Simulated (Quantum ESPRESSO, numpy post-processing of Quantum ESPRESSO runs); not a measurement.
# Elastic energy and volume change of a misfitting point defect in zinc-blende CdSe

An impurity too large for its site in CdSe costs elastic energy, which lowers its solubility and swells the crystal. I have a numerical energy for a spherical defect in the cubic crystal, averaged over all directions. I want to see whether an isotropic estimate by hand supports it, and what the cubic anisotropy changes.

## The defect as a misfitting region

I replace the defect by a region of volume $\Omega$ that, if cut free, would expand by a strain $\delta$ in every direction. I give it the host's elastic constants because I have no particular impurity in mind. This is Eshelby's inclusion, and it leaves out bonding and charge.

Let $\theta(\mathbf r)$ be 1 inside the region and 0 outside. Holding the misfit at zero total strain needs a pressure $3K\delta$ and stores an energy density $\tfrac12\,9K\delta^2$. Letting the crystal relax under linear elasticity gives, for each wavevector along the unit vector $\mathbf n$,

$$E=\frac12\int\frac{d^3k}{(2\pi)^3}\,B(\mathbf n)\,|\theta(\mathbf k)|^2,$$

$$B(\mathbf n)=9K\delta^2-(3K\delta)^2\,\mathbf n\cdot\Gamma(\mathbf n)\cdot\mathbf n .$$

Here $\Gamma$ is the inverse of the matrix $C_{ijkl}n_jn_l$. In an isotropic medium $\mathbf n\cdot\Gamma\cdot\mathbf n=1/(K+4G/3)$ for every direction. The integral of $|\theta|^2$ is then simply $\Omega$, so the shape drops out:

$$E=\frac{6KG\,\delta^2\,\Omega}{K+4G/3}.$$

The energy vanishes for $G\to0$, as it should: a medium without shear stiffness makes room at no cost.

## Inputs and isotropic moduli

The elastic constants are computed 0 K values from density-functional theory in the LDA. The starting structure for one or more of the runs came from the Materials Project. For $\Omega$ I take the mean volume per atom, without distinguishing the Cd and Se sites.

| quantity | symbol | value | unit | origin |
| --- | --- | --- | --- | --- |
| elastic constant C₁₁ | $C_{11}$ | 70.40 | GPa | computed [1] |
| elastic constant C₁₂ | $C_{12}$ | 52.00 | GPa | computed [1] |
| elastic constant C₄₄ | $C_{44}$ | 23.80 | GPa | computed [1] |
| volume assigned to the defect: the mean volume per atom | $\Omega$ | 27.2 | Å³ | from the cell |
| linear misfit of that volume | $\delta$ | 0.1 | – | chosen condition |
| temperature | $T$ | 1200 | K | chosen condition |
| distance from the defect | $r$ | 8 | Å | chosen condition |

[1] Computed: Quantum ESPRESSO runs, post-processed, DFT LDA, scalar-relativistic, plane waves, GBRV ultrasoft pseudopotentials.

Constants: 160.22 GPa per eV/Å³; $k_B$ = 8.6173×10⁻⁵ eV/K.

The bulk modulus is unambiguous in a cubic crystal:

$$K=\frac{C_{11}+2C_{12}}{3}=\frac{70.40+2\times52.00}{3}=58.13\ \text{GPa}.$$

The shear modulus is not, so I take both standard averages, Voigt (uniform strain) and Reuss (uniform stress):

$$G_V=\frac{C_{11}-C_{12}+3C_{44}}{5}=\frac{18.40+3\times23.80}{5}=17.96\ \text{GPa},$$

$$G_R=\frac{5(C_{11}-C_{12})C_{44}}{4C_{44}+3(C_{11}-C_{12})}=\frac{2190}{150.4}=14.56\ \text{GPa}.$$

The Zener ratio, which is 1 for an isotropic crystal, is

$$A=\frac{2C_{44}}{C_{11}-C_{12}}=\frac{2\times23.80}{18.40}=2.59 .$$

That is far enough from 1 for the isotropic step to need checking.

## Energy of the sphere

With $1\ \text{eV/Å}^3=160.22\ \text{GPa}$,

$$E_V=\frac{6\times58.13\times17.96\times0.1^2\times27.2}{(58.13+4\times17.96/3)\times160.22}=\frac{1704}{82.08\times160.22}=0.130\ \text{eV},$$

$$E_R=\frac{6\times58.13\times14.56\times0.1^2\times27.2}{(58.13+4\times14.56/3)\times160.22}=\frac{1381}{77.54\times160.22}=0.111\ \text{eV}.$$

These two values should bracket the cubic result. The true displacement field minimises the energy, so any trial field gives an upper bound. I try the isotropic solution: hydrostatic inside the sphere, pure shear about the radial direction outside. Its shear axes cover all directions equally, so the cubic constants enter only through $K$ and $G_V$, and the bound is $E_V$. The complementary principle, with the isotropic stress field as trial, gives $E_R$ as a lower bound.

## Where direction matters

For a thin plate, $\theta(\mathbf k)$ is concentrated along the plate normal, and the energy per volume $\Omega$ is $\tfrac12B(\mathbf n)\Omega$. Along the three symmetry directions $\mathbf n\cdot\Gamma\cdot\mathbf n=1/M$, with $M$ the longitudinal modulus, so

$$\tfrac12B\,\Omega=\tfrac92K\delta^2\Omega\left(1-\frac KM\right),$$

$$M_{100}=C_{11},\quad M_{110}=\frac{C_{11}+C_{12}+2C_{44}}{2},\quad M_{111}=\frac{C_{11}+2C_{12}+4C_{44}}{3}.$$

Dividing by 160.22 GPa per eV/Å³ gives the energies in eV:

Energy for a thin plate normal to n, ½B(n)Ω, along three directions (from the longitudinal moduli along these directions):

| n | E (eV) |
| --- | --- |
| [100] | 0.0774 |
| [110] | 0.140 |
| [111] | 0.157 |

The [111] plate costs about twice the [100] plate. Shape independence is therefore lost in the real cubic crystal, and a layer of like defects is cheapest on a {100} plane.

## Volume, displacement and solubility

In a finite crystal with free surfaces the stress averages to zero, so the total strain equals the misfit strain:

$$\Delta V=3\delta\Omega=3\times0.1\times27.2=8.16\ \text{Å}^3 .$$

Anisotropy doesn't alter this. The formula is linear in $\delta$, however; cubing the 10 % expansion would give about a tenth more.

In an infinite isotropic medium, matching the radial stress at the sphere's surface leaves only the share $K/(K+4G/3)$ of that expansion. Outside, $u$ falls as $1/r^2$. At 8 Å, using $G_V$,

$$u=\frac{\Delta V}{4\pi r^2}\,\frac{K}{K+4G_V/3}=\frac{474.3}{82.08\times804.2}=0.0072\ \text{Å}.$$

If nothing else changed, the elastic energy would multiply the solubility at 1200 K by

$$f=e^{-E_V/k_BT}=\exp\!\left(-\frac{0.130}{8.6173\times10^{-5}\times1200}\right)=0.284 .$$

I read this only as a scale. Zinc-blende CdSe is metastable and turns to wurtzite on heating, and the 0 K constants ignore thermal softening.

| step | symbol | value | unit |
| --- | --- | --- | --- |
| bulk modulus | $K$ | 58.13 | GPa |
| shear modulus, Voigt | $G_V$ | 17.96 | GPa |
| shear modulus, Reuss | $G_R$ | 14.56 | GPa |
| Zener ratio | $A$ | 2.59 | – |
| strain energy with G_V | $E_V$ | 0.130 | eV |
| strain energy with G_R | $E_R$ | 0.111 | eV |
| volume change of the crystal | $\Delta V$ | 8.16 | Å³ |
| radial displacement at r, infinite isotropic medium with G_V | $u(r)$ | 0.0072 | Å |
| factor by which this energy lowers the solubility | $f$ | 0.284 | – |

## Against the directional average

The reference keeps the full cubic matrix, whose diagonal elements are $C_{11}n_i^2+C_{44}(1-n_i^2)$ and whose off-diagonal elements are $(C_{12}+C_{44})n_in_j$. To repeat it, one inverts this matrix for directions spread evenly over the sphere, forms $B(\mathbf n)$, averages with equal weight per solid angle and multiplies by $\Omega/2$.

| quantity | by hand | reference | unit | hand value less reference |
| --- | --- | --- | --- | --- |
| energy with the Voigt modulus | 0.130 | 0.120 (a) | eV | +0.010 (+8.3 %) |
| energy with the Reuss modulus | 0.111 | 0.120 (a) | eV | −0.0090 (−7.5 %) |

(a) Numerical average of B(n) over all directions with the cubic constants.

The average lies between the bounds, so it passes my check. For a sphere, cubic anisotropy lowers the Voigt estimate by 0.010 eV or raises the Reuss estimate by 0.009 eV. Since $K$, $\delta$ and $\Omega$ are common to both sides, these differences come from replacing the cubic crystal by an isotropic one. The agreement tests that replacement; it does not test the elastic constants or the continuum picture of a single atom.

## What limits the number

The misfit does. The energy goes as $\delta^2$, so for a real impurity an uncertainty of 0.02 on a misfit of 0.1 would shift it by roughly 40 %, well beyond the effect of anisotropy on the sphere. The volume change shifts by only 20 %, being linear in $\delta$. At a misfit this large, the impurity's own stiffness and anharmonicity also matter, and a better average over directions cannot repair that.

Wall times in the study that this comes from, which may hold more runs than are used here (Quantum ESPRESSO's pw.x, LDA, CdSe, 2 atoms, cutoff 40 Ry), all on 4 MPI ranks of Arm Neoverse V1, shared host:

| run | k-mesh | runs | wall time |
| --- | --- | --- | --- |
| cell relaxation | 10×10×10 | 1 | 45 s |
| SCF | 8×8×8 | 4 | 6.7 to 11 s each |
| bands at fixed density | – | 6 | 1.5 to 1.7 s each |
| relaxation of atoms | 8×8×8 | 2 | 47 s each |

Each time is that of one step. Some steps read the files of earlier runs, which need not all be listed here.

[This study's Quantum ESPRESSO runs used version 7.5.]
